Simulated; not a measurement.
## Collinear magnetic orders of EuCuO2: cost of one run

PBEsol with U = 6 eV on Eu f and U = 6 eV on Cu d; plane-wave spin-polarised DFT, collinear, default PAW files, self-consistent single point. The cell holds 8 atoms.

The shells start from the occupation matrices of the lowest run so far, in the hope that the orders share one orbital state.

This order needs a doubled cell of 8 atoms.

input.yaml

```yaml
crystal:
  lattice:
    - [1.815, 1.0478907386, 5.69]
    - [-3.63, 2.0957814772, 11.38]
    - [-1.815, -1.0478907386, 11.38]
  atoms:
    - { symbol: Eu, position: [0.5, 0.0, 0.5], spin: 7.0 }
    - { symbol: Eu, position: [0.5, 0.5, 0.5], spin: -7.0 }
    - { symbol: Cu, position: [0.0, 0.0, 0.0], spin: 1.0 }
    - { symbol: Cu, position: [0.0, 0.5, 0.0], spin: -1.0 }
    - { symbol: O, position: [0.108, 0.0, 0.108] }
    - { symbol: O, position: [0.108, 0.5, 0.108] }
    - { symbol: O, position: [0.892, 0.0, 0.892] }
    - { symbol: O, position: [0.892, 0.5, 0.892] }
magnetization:
  spin_polarized: true
kpoints:
  mp_grid: { grid: [8, 4, 8] }
hamiltonian:
  xc: pbesol
  hubbard:
    occupation_matrices:
      a0_more:
        matrix:
          - [0.56, 0.0, 0.0, -0.0003, -0.0006, 0.0, 0.4469]
          - [0.0, 0.9958, 0.0, 0.0, -0.0001, 0.0, 0.0]
          - [0.0, 0.0, 0.9958, -0.0001, 0.0, 0.0, 0.0]
          - [-0.0003, 0.0, -0.0001, 0.9953, 0.0, 0.0, 0.0004]
          - [-0.0006, -0.0001, 0.0, 0.0, 0.9953, 0.0, 0.0006]
          - [0.0, 0.0, 0.0, 0.0, 0.0, 0.9956, 0.0]
          - [0.4469, 0.0, 0.0, 0.0004, 0.0006, 0.0, 0.538]
      a0_less:
        matrix:
          - [0.0112, 0.0, 0.0, 0.0, -0.0001, 0.0, -0.012]
          - [0.0, 0.005, 0.0, 0.0, 0.0017, 0.0, 0.0]
          - [0.0, 0.0, 0.005, 0.0017, 0.0, 0.0, 0.0]
          - [0.0, 0.0, 0.0017, 0.0124, 0.0001, 0.0001, 0.0]
          - [-0.0001, 0.0017, 0.0, 0.0001, 0.0125, -0.0001, 0.0001]
          - [0.0, 0.0, 0.0, 0.0001, -0.0001, 0.0088, 0.0]
          - [-0.012, 0.0, 0.0, 0.0, 0.0001, 0.0, 0.0178]
      a1_more:
        matrix:
          - [0.8911, 0.0002, 0.0001, 0.0001, 0.0002]
          - [0.0002, 0.9956, -0.0007, -0.0001, -0.0013]
          - [0.0001, -0.0007, 0.9964, -0.0012, -0.0001]
          - [0.0001, -0.0001, -0.0012, 0.9968, 0.0]
          - [0.0002, -0.0013, -0.0001, 0.0, 0.9968]
      a1_less:
        matrix:
          - [0.8905, -0.0002, -0.0001, -0.0001, -0.0002]
          - [-0.0002, 0.9956, 0.0007, 0.0, -0.0014]
          - [-0.0001, 0.0007, 0.9948, -0.0014, 0.0]
          - [-0.0001, 0.0, -0.0014, 0.9968, 0.0]
          - [-0.0002, -0.0014, 0.0, 0.0, 0.9968]
    sites:
      - { site: 0, l: f, u_eff: 6.0, starting_ns: [{ spin: up, occupation_matrix: a0_more }, { spin: down, occupation_matrix: a0_less }] }
      - { site: 1, l: f, u_eff: 6.0, starting_ns: [{ spin: up, occupation_matrix: a0_less }, { spin: down, occupation_matrix: a0_more }] }
      - { site: 2, l: d, u_eff: 6.0, starting_ns: [{ spin: up, occupation_matrix: a1_more }, { spin: down, occupation_matrix: a1_less }] }
      - { site: 3, l: d, u_eff: 6.0, starting_ns: [{ spin: up, occupation_matrix: a1_less }, { spin: down, occupation_matrix: a1_more }] }
scf:
  occupations: { method: fermi_dirac, width: 0.02 }
  lower_state_search: "off"
checkpoint:
  write: ground.run
  compress: false
  write_wavefunctions: false
  write_every: 100000
```

Launch:

```sh
$ dft run input.yaml --threads 2 --pin off --max-ram 5120MiB --backend cpu --events-out ev --progress --plain --runs-dir out
```

The cutoff in use is 420 eV. For reference, a run of the same kind (4 atoms, 260 k-points, 34 bands, 1,237 plane waves and two spins; 17 SCF cycles) took 59 s and 1.1 GiB on the same hardware.

**Question.** How long does this run take on 2 threads of Arm Neoverse V2, shared host, and how much memory does it need?

A cutoff of 420 eV is a sphere of radius 10.5 Å⁻¹, so a cell of 130 Å³ holds about V·G³/6π² = 2,538 plane waves. Symmetry cuts the 8×4×8 mesh from 256 to 132 points. The run has 132 k-points, 68 bands, 2,503 plane waves and two spins. Taking the work of a cycle as k-points × spins × bands × plane waves, that is 2.1 times the reference, or 2 min at the reference's 17 cycles. The run needed 18 SCF cycles, which makes it about 2.1 min. One copy of the wavefunctions takes 0.67 GiB at 16 bytes a coefficient, against 0.33 GiB in the reference; grids, projectors and work arrays come on top. Measured: about 68 s, with a peak of 2 GiB. The run was quicker than this simple count says.

[Logs and program files are shortened in this print: banners, set-up blocks, solver, clock and traceback lines can be left out without a mark of their own.]

[Logs are printed without paths, hosts, clocks, repeated set-up lines and the standing remarks that a program may print on its own settings, such as how far it seeks lower states.]

[Hosts, paths, dates, database ids (printed as entryN), source tags and the programs' standing remarks are cut or masked in the printed files.]

[Where a cell is said to come from a database of computed structures, the database is the Materials Project.]
